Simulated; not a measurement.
**Charge state −1 of Cs_i (4-fold void) in CsBr (Pm-3m)**

How does the lattice of CsBr (Pm-3m) respond to Cs_i (4-fold void) at charge −1, and which states lie at the filling edge? The model is a cell of 54 host atoms with 1 Cs put in.

Program: an electronic-structure code. Level of theory: plane-wave PAW DFT, PBEsol; relaxation and single points of a defect supercell at fixed charge in a uniform background. Results are calculated unless marked as measured.

### Step 1. The structure

The cell holds 55 atoms: 28 Cs and 27 Br. Cell: a = 12.728 Å, b = 12.728 Å, c = 12.728 Å, α = 90.0°, β = 90.0°, γ = 90.0°. It derives from CsBr (space group Pm-3m). Nearest the centre at fractional (0.667, 0.167, 0.750): Cs55 at 0.00 Å, Cs47 at 2.37 Å, Br42 at 2.37 Å, Br24 at 2.37 Å, Cs41 at 2.37 Å, Cs43 at 3.82 Å, Br40 at 3.82 Å, Cs37 at 3.82 Å. The cell carries charge −1.

Screening for the image-charge correction: ε∞ = 2.98, ε0 = 12.13, from a response run on this crystal (DFPT, PBEsol) at that run's own cell.

The cell's shortest repeat is 12.7 Å.

Spin is on, and the cell's moment is fixed at 2 μB.

### Step 2. Relaxing the atoms, PBEsol

Each atom starts 0.05 Å or so off its site in a random direction: a symmetric start keeps its symmetry, and would miss off-centre moves and Jahn–Teller distortions. Forces are taken at one point at (¼, ¼, ¼). The cell holds 1 electron more than the neutral one, with a uniform background that keeps it neutral on the whole. The moment is locked at 2 μB to get this spin state; other moments, where tried, are runs of their own.

qm1_M2.relax/input.yaml

```yaml
crystal:
  lattice:
    - [12.72793179, 0.0, 0.0]
    - [0.0, 12.72793179, 0.0]
    - [0.0, 0.0, 12.72793179]
  atoms:
    - { symbol: Cs, position: [0.0, 0.0, 0.0] }
    - { symbol: Br, position: [0.16666667, 0.16666667, 0.16666667] }
    - { symbol: Cs, position: [0.0, 0.0, 0.33333333] }
    - { symbol: Br, position: [0.16666667, 0.16666667, 0.5] }
    - { symbol: Cs, position: [0.0, 0.0, 0.66666667] }
    - { symbol: Br, position: [0.16666667, 0.16666667, 0.83333333] }
    - { symbol: Cs, position: [0.0, 0.33333333, 0.0] }
    - { symbol: Br, position: [0.16666667, 0.5, 0.16666667] }
    - { symbol: Cs, position: [0.0, 0.33333333, 0.33333333] }
    - { symbol: Br, position: [0.16666667, 0.5, 0.5] }
    - { symbol: Cs, position: [0.0, 0.33333333, 0.66666667] }
    - { symbol: Br, position: [0.16666667, 0.5, 0.83333333] }
    - { symbol: Cs, position: [0.0, 0.66666667, 0.0] }
    - { symbol: Br, position: [0.16666667, 0.83333333, 0.16666667] }
    - { symbol: Cs, position: [0.0, 0.66666667, 0.33333333] }
    - { symbol: Br, position: [0.16666667, 0.83333333, 0.5] }
    - { symbol: Cs, position: [0.0, 0.66666667, 0.66666667] }
    - { symbol: Br, position: [0.16666667, 0.83333333, 0.83333333] }
    - { symbol: Cs, position: [0.33333333, 0.0, 0.0] }
    - { symbol: Br, position: [0.5, 0.16666667, 0.16666667] }
    - { symbol: Cs, position: [0.33333333, 0.0, 0.33333333] }
    - { symbol: Br, position: [0.5, 0.16666667, 0.5] }
    - { symbol: Cs, position: [0.33333333, 0.0, 0.66666667] }
    - { symbol: Br, position: [0.5, 0.16666667, 0.83333333] }
    - { symbol: Cs, position: [0.33333333, 0.33333333, 0.0] }
    - { symbol: Br, position: [0.5, 0.5, 0.16666667] }
    - { symbol: Cs, position: [0.33333333, 0.33333333, 0.33333333] }
    - { symbol: Br, position: [0.5, 0.5, 0.5] }
    - { symbol: Cs, position: [0.33333333, 0.33333333, 0.66666667] }
    - { symbol: Br, position: [0.5, 0.5, 0.83333333] }
    - { symbol: Cs, position: [0.33333333, 0.66666667, 0.0] }
    - { symbol: Br, position: [0.5, 0.83333333, 0.16666667] }
    - { symbol: Cs, position: [0.33333333, 0.66666667, 0.33333333] }
    - { symbol: Br, position: [0.5, 0.83333333, 0.5] }
    - { symbol: Cs, position: [0.33333333, 0.66666667, 0.66666667] }
    - { symbol: Br, position: [0.5, 0.83333333, 0.83333333] }
    - { symbol: Cs, position: [0.66666667, 0.0, 0.0] }
    - { symbol: Br, position: [0.83333333, 0.16666667, 0.16666667] }
    - { symbol: Cs, position: [0.66666667, 0.0, 0.33333333] }
    - { symbol: Br, position: [0.83333333, 0.16666667, 0.5] }
    - { symbol: Cs, position: [0.66666667, 0.0, 0.66666667] }
    - { symbol: Br, position: [0.83333333, 0.16666667, 0.83333333] }
    - { symbol: Cs, position: [0.66666667, 0.33333333, 0.0] }
    - { symbol: Br, position: [0.83333333, 0.5, 0.16666667] }
    - { symbol: Cs, position: [0.66666667, 0.33333333, 0.33333333] }
    - { symbol: Br, position: [0.83333333, 0.5, 0.5] }
    - { symbol: Cs, position: [0.66666667, 0.33333333, 0.66666667] }
    - { symbol: Br, position: [0.83333333, 0.5, 0.83333333] }
    - { symbol: Cs, position: [0.66666667, 0.66666667, 0.0] }
    - { symbol: Br, position: [0.83333333, 0.83333333, 0.16666667] }
    - { symbol: Cs, position: [0.66666667, 0.66666667, 0.33333333] }
    - { symbol: Br, position: [0.83333333, 0.83333333, 0.5] }
    - { symbol: Cs, position: [0.66666667, 0.66666667, 0.66666667] }
    - { symbol: Br, position: [0.83333333, 0.83333333, 0.83333333] }
    - { symbol: Cs, position: [0.666667, 0.166667, 0.75] }
  host:
    repeats: [3, 3, 3]
    atoms:
      - { symbol: Cs, position: [0.0, 0.0, 0.0] }
      - { symbol: Br, position: [0.5, 0.5, 0.5] }
total_charge: -1
basis:
  ecutwfc: 420
  xc_grid: 2
hamiltonian:
  xc: pbesol
  pseudopotentials: { kind: paw, paw: { folder: soft_1 }, xc_functional: pbe }
kpoints:
  mp_grid: { grid: [1, 1, 1], shift: [0.25, 0.25, 0.25] }
magnetization:
  spin_polarized: true
  initial_magnetization: 2
  spin_locking: { lock_magnetization: hard }
scf:
  occupations: { method: fixed }
  max_iter: 100
output:
  forces: true
  charged_corrections:
    epsilon: 2.98
    static_epsilon: 12.13
    defect_position: [0.666667, 0.166667, 0.75]
relax:
  f_tol: 0.02
  max_steps: 80
  random_displacement: { amplitude: 0.05, seed: 4500 }
checkpoint:
  write: "../qm1_M2.relax.run"
  compress: false
  write_wavefunctions: true
  write_every: 100000
```

Command:

```bash
$ dft run input.yaml --threads 4 --pin off --max-ram 15073MiB --backend cpu --events-out ev --progress --plain --runs-dir out
```

Numbers of over 12 decimals in the logs are rounded to 6 here.

The log of the run:

```text
[... repeated set-up lines and file paths are left out, and long positions are rounded to six places ...]
Engine: dft, aarch64-unknown-linux-gnu
Pseudopotentials: kind: paw
Pseudopotential: Cs, paw, valence charge 9, recommended cutoff 420 eV (normal), soft_1/Cs.paw
Pseudopotential: Br, paw, valence charge 7, recommended cutoff 420 eV (normal), soft_1/Br.paw
Functional definition: PBEsol
  exchange = pbesol_x
  correlation = pbesol_c
Crystal: 55 atoms, lattice volume = 2061.928 Å³
Basis set: ecut = 420 eV, 40339 PW (Γ), exchange–correlation on 180×180×180 points (8 copies of the dense FFT grid, shifted against one another)
Bands: 277, of which v1, the nominal top of the filled ones, is band 221 counted from 1 (220 counted from 0)
Symmetry: 1 space group operations
k-points: 1
Non-local potential: Cs, projectors of the file, l = 0: 3, l = 1: 2, l = 2: 2, l = 3: 2
Non-local potential: Br, projectors of the file, l = 0: 2, l = 1: 2, l = 2: 2
PAW form: soft (Blöchl's): semilocal exchange-correlation on the pseudo side does not see the compensation charge
PAW frozen core: Cs, regenerated for the run's functional, and the local potential with it (the file was generated under x = pbe(κ = 0.804, μ = 0.219515), c = pbe(β = 0.066725))
PAW frozen core: Br, regenerated for the run's functional, and the local potential with it (the file was generated under x = pbe(κ = 0.804, μ = 0.219515), c = pbe(β = 0.066725))
PAW one-centre angular grid: Cs, 194 points (default); XC on 64 Gauss nodes
PAW one-centre angular grid: Br, 110 points (default); XC on 64 Gauss nodes
Initial density: superposition of atomic densities (chi_scale 0.1, normalization cell, long waves kept (reshape's long-wave potential 0.21 eV rms))
Starting moments: Σ|m| = 2 μB on 55 of 55 sites
Initial wavefunctions: pseudopotential atomic-orbital guess
Functional: x = pbesol(κ = 0.804, μ = 0.123457), c = pbesol(β = 0.046)
SCF iter   1: F=—  HF=-230385.361378 eV  |F-HF|=—  |Δ(HF+E_count)|=         —  Δρ=1.89e-2 (↑1.89e-2 ↓1.68e-2)  dr2=8.48e1  dr2_m=1.53e-1  M=2.000 μB ∫|m|=2.069 μB  β_m=0.30  ethr=3.10e-3  ⟨swp⟩=9.0  Hψ=2252  notcnv=0  defer=104
preconditioner: auto → Resta (q_TF=auto, 2.111 Å⁻¹)  ε∞=3.2  [insulator: Δε(μ)=0.361 eV  Ē_g=10.666 eV  n_scr=340 (ndim 8)  ℏωp=15.9 eV  f_vac=0.001  ε∞_Penn≈3.2]
spin=Collinear: Resta preconditioning applied to the charge; magnetization (m = ρ↑ − ρ↓) channel mixes plain (no charge-response kernel on spin).
SCF iter   2: F=—  HF=-230368.018420 eV  |F-HF|=—  |Δ(HF+E_count)|=    1.73e1  Δρ=1.02e-2 (↑1.02e-2 ↓8.86e-3)  dr2=2.21e1  dr2_m=6.56e-2  M=2.000 μB ∫|m|=2.059 μB  β_m=0.45  ethr=3.10e-3  ⟨swp⟩=6.0  Hψ=1015  notcnv=0  defer=107
SCF iter   3: F=—  HF=-230361.772149 eV  |F-HF|=—  |Δ(HF+E_count)|=    6.25e0  Δρ=3.27e-3 (↑3.27e-3 ↓2.44e-3)  dr2=1.20e0  dr2_m=3.76e-2  M=2.000 μB ∫|m|=2.047 μB  β_m=0.62  ethr=3.10e-3  ⟨swp⟩=9.0  Hψ=996  notcnv=0  defer=110
SCF iter   4: F=—  HF=-230361.495925 eV  |F-HF|=—  |Δ(HF+E_count)|=   2.76e-1  Δρ=1.40e-3 (↑1.40e-3 ↓1.13e-3)  dr2=2.32e-1  dr2_m=4.62e-3  M=2.000 μB ∫|m|=2.047 μB  β_m=0.72  ethr=2.72e-4  ⟨swp⟩=6.5  Hψ=1090  notcnv=0  defer=109
SCF iter   5: F=—  HF=-230361.474102 eV  |F-HF|=—  |Δ(HF+E_count)|=   2.18e-2  Δρ=3.65e-4 (↑3.65e-4 ↓3.63e-4)  dr2=1.63e-2  dr2_m=1.17e-4  M=2.000 μB ∫|m|=2.064 μB  β_m=0.76  ethr=5.26e-5  ⟨swp⟩=8.0  Hψ=1069  notcnv=0  defer=110
SCF iter   6: F=—  HF=-230361.478691 eV  |F-HF|=—  |Δ(HF+E_count)|=   4.59e-3  Δρ=1.98e-4 (↑1.98e-4 ↓1.29e-4)  dr2=4.11e-3  dr2_m=1.64e-4  M=2.000 μB ∫|m|=2.070 μB  β_m=0.86  ethr=3.69e-6  ⟨swp⟩=5.5  Hψ=810  notcnv=0  defer=109
SCF iter   7: F=—  HF=-230361.479075 eV  |F-HF|=—  |Δ(HF+E_count)|=   3.84e-4  Δρ=7.52e-5 (↑7.52e-5 ↓3.92e-5)  dr2=4.23e-4  dr2_m=2.96e-5  M=2.000 μB ∫|m|=2.070 μB  β_m=0.89  ethr=9.30e-7  ⟨swp⟩=4.0  Hψ=902  notcnv=0  defer=108
SCF iter   8: F=—  HF=-230361.479149 eV  |F-HF|=—  |Δ(HF+E_count)|=   7.37e-5  Δρ=2.85e-5 (↑2.85e-5 ↓1.32e-5)  dr2=5.56e-5  dr2_m=4.49e-6  M=2.000 μB ∫|m|=2.069 μB  β_m=0.94  ethr=9.58e-8  ⟨swp⟩=4.0  Hψ=903  notcnv=0  defer=108
SCF iter   9: F=—  HF=-230361.479159 eV  |F-HF|=—  |Δ(HF+E_count)|=   9.86e-6  Δρ=1.16e-5 (↑1.16e-5 ↓5.03e-6)  dr2=1.21e-5  dr2_m=7.52e-7  M=2.000 μB ∫|m|=2.069 μB  β_m=0.94  ethr=2.26e-9  ⟨swp⟩=7.5  Hψ=1846  notcnv=0
SCF iter  10: F=-230361.479159 eV  HF=-230361.479160 eV  |F-HF|=7.04e-7  |Δ(HF+E_count)|=   6.32e-7  Δρ=2.54e-6 (↑2.54e-6 ↓1.66e-6)  dr2=1.17e-6  dr2_m=1.78e-8  M=2.000 μB ∫|m|=2.069 μB  ethr=2.26e-9  ⟨swp⟩=7.0  Hψ=1790  notcnv=0
SCF 1 converged in 10 iterations: F = -230361.479159 eV  dr2 = 1.17e-6
  greatest PAW one-centre occupation: 0.941 electrons in one spin orbital (limit 2), on the Cs atom at site 54 (counted from 0), in its partial waves of l = 0
relax step   1: F+E_penalty+E_count = -230361.47915893 eV  Δ(F+E_penalty+E_count) = +0.000e0 eV  max|allowed force component| = 1.548e1 eV/Å  Δτ_max = 0.0000 Å  (10 SCF iters, dr2 threshold 1.00e-5 eV, accepted)
[... the SCF cycles and remarks between the steps are left out from here to the last step ...]
relax step   2: F+E_penalty+E_count = -230367.76412096 eV  Δ(F+E_penalty+E_count) = -6.285e0 eV  max|allowed force component| = 7.678e0 eV/Å  Δτ_max = 0.1976 Å  (7 SCF iters, dr2 threshold 1.00e-4 eV, accepted)
relax step   3: F+E_penalty+E_count = -230371.95675028 eV  Δ(F+E_penalty+E_count) = -4.193e0 eV  max|allowed force component| = 4.257e0 eV/Å  Δτ_max = 0.1947 Å  (6 SCF iters, dr2 threshold 1.00e-4 eV, accepted)
relax step   4: F+E_penalty+E_count = -230373.93890688 eV  Δ(F+E_penalty+E_count) = -1.982e0 eV  max|allowed force component| = 2.038e0 eV/Å  Δτ_max = 0.1911 Å  (6 SCF iters, dr2 threshold 1.00e-4 eV, accepted)
relax step   5: F+E_penalty+E_count = -230374.91042380 eV  Δ(F+E_penalty+E_count) = -9.715e-1 eV  max|allowed force component| = 9.138e-1 eV/Å  Δτ_max = 0.2000 Å  (6 SCF iters, dr2 threshold 1.00e-4 eV, accepted)
relax step   6: F+E_penalty+E_count = -230375.26628613 eV  Δ(F+E_penalty+E_count) = -3.559e-1 eV  max|allowed force component| = 1.500e-1 eV/Å  Δτ_max = 0.2000 Å  (6 SCF iters, dr2 threshold 1.00e-4 eV, accepted)
relax step   7: F+E_penalty+E_count = -230375.29689948 eV  Δ(F+E_penalty+E_count) = -3.061e-2 eV  max|allowed force component| = 1.368e-1 eV/Å  Δτ_max = 0.1356 Å  (8 SCF iters, dr2 threshold 1.41e-6 eV, accepted)
relax step   8: F+E_penalty+E_count = -230375.33915511 eV  Δ(F+E_penalty+E_count) = -4.226e-2 eV  max|allowed force component| = 1.395e-1 eV/Å  Δτ_max = 0.2000 Å  (8 SCF iters, dr2 threshold 1.17e-6 eV, accepted)
[...]
relax step  17: F+E_penalty+E_count = -230375.43257713 eV  Δ(F+E_penalty+E_count) = -5.011e-3 eV  max|allowed force component| = 1.244e-1 eV/Å  Δτ_max = 0.2000 Å  (8 SCF iters, dr2 threshold 1.84e-6 eV, accepted)
relax step  18: F+E_penalty+E_count = -230375.43150078 eV  Δ(F+E_penalty+E_count) = +1.076e-3 eV  max|allowed force component| = 2.643e-1 eV/Å  Δτ_max = 0.1244 Å  (6 SCF iters, dr2 threshold 1.09e-5 eV, rejected (line search))
relax step  19: F+E_penalty+E_count = -230375.44312096 eV  Δ(F+E_penalty+E_count) = -1.054e-2 eV  max|allowed force component| = 3.998e-2 eV/Å  Δτ_max = 0.0593 Å  (8 SCF iters, accepted)
relax step  20: F+E_penalty+E_count = -230375.44418538 eV  Δ(F+E_penalty+E_count) = -1.064e-3 eV  max|allowed force component| = 5.712e-3 eV/Å  Δτ_max = 0.0235 Å  (7 SCF iters, accepted)
relax step  21: F+E_penalty+E_count = -230375.44401307 eV  Δ(F+E_penalty+E_count) = +1.723e-4 eV  max|allowed force component| = 1.044e-2 eV/Å  Δτ_max = 0.0442 Å  (8 SCF iters, accepted)
SCF iter   1: F=—  HF=-230375.445843 eV  |F-HF|=—  |Δ(HF+E_count)|=         —  Δρ=1.63e-4 (↑1.63e-4 ↓1.20e-4)  dr2=5.95e-3  dr2_m=7.40e-5  M=2.000 μB ∫|m|=2.065 μB  β_m=0.30  ethr=1.05e-5  ⟨swp⟩=6.0  Hψ=1220  notcnv=0  defer=108
SCF iter   2: F=—  HF=-230375.445108 eV  |F-HF|=—  |Δ(HF+E_count)|=   7.35e-4  Δρ=9.64e-5 (↑9.64e-5 ↓7.68e-5)  dr2=1.79e-3  dr2_m=2.34e-5  M=2.000 μB ∫|m|=2.065 μB  β_m=0.49  ethr=1.35e-6  ⟨swp⟩=2.0  Hψ=677  notcnv=0  defer=107
SCF iter   3: F=—  HF=-230375.444806 eV  |F-HF|=—  |Δ(HF+E_count)|=   3.02e-4  Δρ=2.48e-5 (↑2.48e-5 ↓2.13e-5)  dr2=6.55e-5  dr2_m=2.43e-6  M=2.000 μB ∫|m|=2.065 μB  β_m=0.74  ethr=4.06e-7  ⟨swp⟩=2.5  Hψ=787  notcnv=0  defer=103
SCF iter   4: F=—  HF=-230375.444335 eV  |F-HF|=—  |Δ(HF+E_count)|=   4.71e-4  Δρ=7.29e-6 (↑7.29e-6 ↓4.79e-6)  dr2=1.20e-5  dr2_m=1.73e-7  M=2.000 μB ∫|m|=2.065 μB  β_m=0.73  ethr=1.48e-8  ⟨swp⟩=2.5  Hψ=898  notcnv=0  defer=101
SCF iter   5: F=—  HF=-230375.444335 eV  |F-HF|=—  |Δ(HF+E_count)|=   7.88e-7  Δρ=2.41e-6 (↑2.41e-6 ↓1.99e-6)  dr2=8.82e-7  dr2_m=8.66e-9  M=2.000 μB ∫|m|=2.065 μB  β_m=0.85  ethr=2.72e-9  ⟨swp⟩=2.5  Hψ=787  notcnv=0  defer=101
iter 6 did not close the SCF: its close was put off for a magnetic moment that had not settled (scf_convergence_deferred on its scf_iter line)
SCF iter   6: F=-230375.444335 eV  HF=-230375.444335 eV  |F-HF|=9.52e-9  |Δ(HF+E_count)|=   2.23e-7  Δρ=6.41e-7 (↑6.41e-7 ↓6.38e-7)  dr2=7.64e-8  dr2_m=1.15e-9  M=2.000 μB ∫|m|=2.065 μB  β_m=0.93  ethr=2.26e-11  ⟨swp⟩=5.0  Hψ=1780  notcnv=0
SCF iter   7: F=-230375.444335 eV  HF=-230375.444335 eV  |F-HF|=5.82e-10  |Δ(HF+E_count)|=   1.93e-8  Δρ=1.69e-7 (↑1.69e-7 ↓1.54e-7)  dr2=4.14e-9  dr2_m=1.35e-10  M=2.000 μB ∫|m|=2.065 μB  ethr=1.73e-11  ⟨swp⟩=2.0  Hψ=1507  notcnv=0
SCF 22 converged in 7 iterations: F = -230375.444335 eV  dr2 = 4.14e-9
relax step  22: F+E_penalty+E_count = -230375.44433479 eV  Δ(F+E_penalty+E_count) = -3.217e-4 eV  max|allowed force component| = 4.943e-3 eV/Å  Δτ_max = 0.0261 Å  (7 SCF iters, accepted)
NSCF: frozen V_eff on 1 k-points
the band table was solved once a step of the walk had ended and its energy, with any forces and stress, was formed, with the checks that follow a solve (2770 applications of the Hamiltonian). They found nothing against the state; [...]
SCF converged after 7 iterations
Stability checked in part: among states of this total moment the steps that led to this state did not find it unstable. No probe was made; neither looks for a lower state of another moment (fixed_total_moment; see scf.lower_state_search)
Magnetization: 2.0000 μB (222.0000 up, 220.0000 down)
Absolute magnetization: 2.0638 μB (∫|ρ↑−ρ↓|, with the PAW one-centre terms)
Spin contamination: 0.0027 ħ² per cell (⟨S²⟩ above its minimum at these occupations)
Per-site moments (μB) at R_I (Å): [(0.00274227, 1.367374), (0.00135912, 1.450837), (0.00392141, 1.428951), [... 52 left out ...]
Free energy (F): -230375.444335 eV
Harris-Foulkes:  -230375.444335 eV  (|F-HF|=5.82e-10)
Internal energy: -230375.444335 eV  (E = F + TS)
E sigma→0 (E₀):  -230375.444335 eV
Fermi energy:    8.223587 (↑ 8.223587, ↓ 3.644754) eV
--- Per-component energies (eV) ---
  E_band       = -1404.208581
  E_kinetic    = 7650.947369
  E_local      = -10284.934048  (includes V_loc(G=0)·N_el)
  E_nonlocal   = 2070.399668
  E_hartree    = 3195.946854
  E_xc         = -10296.160477
  E_vxc        = -6856.664158  (∫ρ·V_xc dr)
  E_paw        = -200623.773200  (= ΣΔE_a)
  E_vpaw       = -375.850961  (= ΣTr[D̂ρ^β])
  E_aug_tail   = -0.000131  (compensation charges beyond the density's cutoff)
  E_ewald      = -22094.398276
  E_core_change = 6.527906  (= ΣΔE_core)
  E_smearing   = -0.000000  (= −TS)
  E_closure    = 0.000000  (closes the sum)
  E_deformation_potential = -12.089375  (in the stress; not in F)
  Σ components = -230375.444335   (vs F -230375.444335, Δ=0.00e0)
--- Forces (eV/Å), atoms counted from 1 ---
  atom   1  Cs     0.00101742    -0.00162920     0.00140602
  atom   2  Br     0.00046152     0.00015694     0.00046738
  [... 19 atoms left out ...]
  atom  22  Br    -0.00065891     0.00256339    -0.00087873
  [... 1 atom left out ...]
  atom  24  Br    -0.00226069    -0.00080408     0.00153849
  [... 12 atoms left out ...]
  atom  37  Cs     0.00020953     0.00003714    -0.00070395
  [... 2 atoms left out ...]
  atom  40  Br     0.00145925     0.00002200    -0.00184102
  atom  41  Cs    -0.00291210    -0.00305491    -0.00087399
  atom  42  Br    -0.00069292     0.00053260    -0.00036892
  atom  43  Cs     0.00149396    -0.00008705     0.00017706
  [... 3 atoms left out ...]
  atom  47  Cs     0.00494280    -0.00484174     0.00489873
  atom  48  Br    -0.00000367     0.00029316     0.00013888
  [... 6 atoms left out ...]
  atom  55  Cs     0.00262360     0.00417637     0.00086888
  max |Σ_I F_I| component: 4.02e-5 eV/Å
--- Charged-cell corrections in eV (Makov–Payne, q = -1.000 e, ε = 12.130) ---
  F (periodic)     = -230375.444335  (uncorrected; the corrections below are reported, never added to it)
  E_corr1          = +0.132315  (monopole, q²α_M/2εL)
  F Makov-Payne    = -230375.312020  (F + E_corr1; no measured alignment; for a localised charge, not one spread in a band: unchecked)
  no potential alignment in this run, which stands beside a crystal: run the host's input off dft write-host-input, and read the two finished runs by dft place-levels (neither reads a slab, a wire or a sheet, whose cell leaves a vacuum)
--- Band table (eV) ---
  k-point 0 ↑: bands = ["-16.5688", "-16.3792", "-16.2547", "-16.2073", [... 269 left out ...] "10.3157", "10.3461", "10.3679", "10.4099"]
  k-point 0 ↓: bands = ["-16.5469", "-16.3458", "-16.2521", "-16.2037", [... 269 left out ...] "10.3806", "10.3831", "10.4022", "10.4448"]
--- Relaxed structure (22 steps of the walk, 20 accepted, 0 SCFs on fresh bases) ---
  F+E_penalty+E_count = -230375.44433479 eV   max|allowed force component| = 4.943e-3 eV/Å
  atoms:
    - { symbol: Cs, position: [0.011476, -0.009442, 0.013137] }
    - { symbol: Br, position: [0.168062, 0.161957, 0.169821] }
    [... 19 atoms left out ...]
    - { symbol: Br, position: [0.501150, 0.167731, 0.502894] }
    [... 1 atom left out ...]
    - { symbol: Br, position: [0.484577, 0.155754, 0.844496] }
    [... 12 atoms left out ...]
    - { symbol: Cs, position: [0.672312, -0.000172, -0.005670] }
    [... 2 atoms left out ...]
    - { symbol: Br, position: [0.842032, 0.154759, 0.486678] }
    - { symbol: Cs, position: [0.632053, -0.031684, 0.631688] }
    - { symbol: Br, position: [0.876156, 0.167117, 0.877699] }
    - { symbol: Cs, position: [0.665103, 0.332959, 0.000437] }
    [... 3 atoms left out ...]
    - { symbol: Cs, position: [0.636334, 0.446620, 0.637644] }
    - { symbol: Br, position: [0.830228, 0.499763, 0.831912] }
    [... 6 atoms left out ...]
    - { symbol: Cs, position: [0.703664, 0.205571, 0.705924] }
```

It took 17 min on 4 threads of Arm Neoverse V2, shared host; peak memory 5.5 GiB; 69 min of CPU time.

Relaxation path:

```csv
step,energy less that of the first step (eV),largest force component (eV/Å)
1,0.0000,15.4752
2,-6.2850,7.6783
3,-10.4776,4.2573
4,-12.4597,2.0381
5,-13.4313,0.9138
6,-13.7871,0.1500
7,-13.8177,0.1368
8,-13.8600,0.1395
9,-13.9111,0.0547
10,-13.9244,0.0241
11,-13.9237,0.0433
12,-13.9278,0.0180
13,-13.9286,0.0662
14,-13.9304,0.0455
15,-13.9430,0.0606
16,-13.9484,0.0510
17,-13.9534,0.1244
18,-13.9523,0.2643
19,-13.9640,0.0400
20,-13.9650,0.0057
21,-13.9649,0.0104
22,-13.9652,0.0049
```

Relaxation steps 11, 18 were tried and not accepted.

The atoms that moved most (Å, from the sites as typed, ahead of the random displacement, the mean shift of all atoms taken out):

```csv
atom,dx,dy,dz,length
Cs47,-0.385,1.435,-0.370,1.531
Cs55,0.472,0.489,-0.561,0.881
Br42,0.546,-0.001,0.564,0.785
Cs41,-0.439,-0.410,-0.446,0.748
Br28,-0.445,0.006,-0.425,0.615
Cs53,0.254,0.443,0.285,0.585
Br34,-0.161,-0.281,-0.141,0.353
Br24,-0.195,-0.145,0.142,0.282
```

The largest force component ends at 0.0049 eV/Å, within the tolerance of 0.02 eV/Å. The energy fell by 13.97 eV, counted from the randomly displaced start.

Neighbours of Cs55 at the end:

```csv
atom,distance (Å)
Br42,3.137
Cs41,3.293
Cs47,3.302
Br24,3.360
Br40,3.363
Br22,3.682
Cs43,4.114
Cs11,4.121
```

(Continued in part 2 of 2.)

[Logs are printed without paths, hosts, clocks, repeated set-up lines and the standing remarks that a program may print on its own settings, such as how far it seeks lower states.]

[Hosts, paths, dates, database ids (printed as entryN), source tags and the programs' standing remarks are cut or masked in the printed files.]

[A defect's name tells the site on which it was built; relaxed atoms can leave that site.]

[For some hosts the program warned that the k-mesh of the response run may be too coarse for force constants and the static dielectric constant; such warnings are not shown here.]
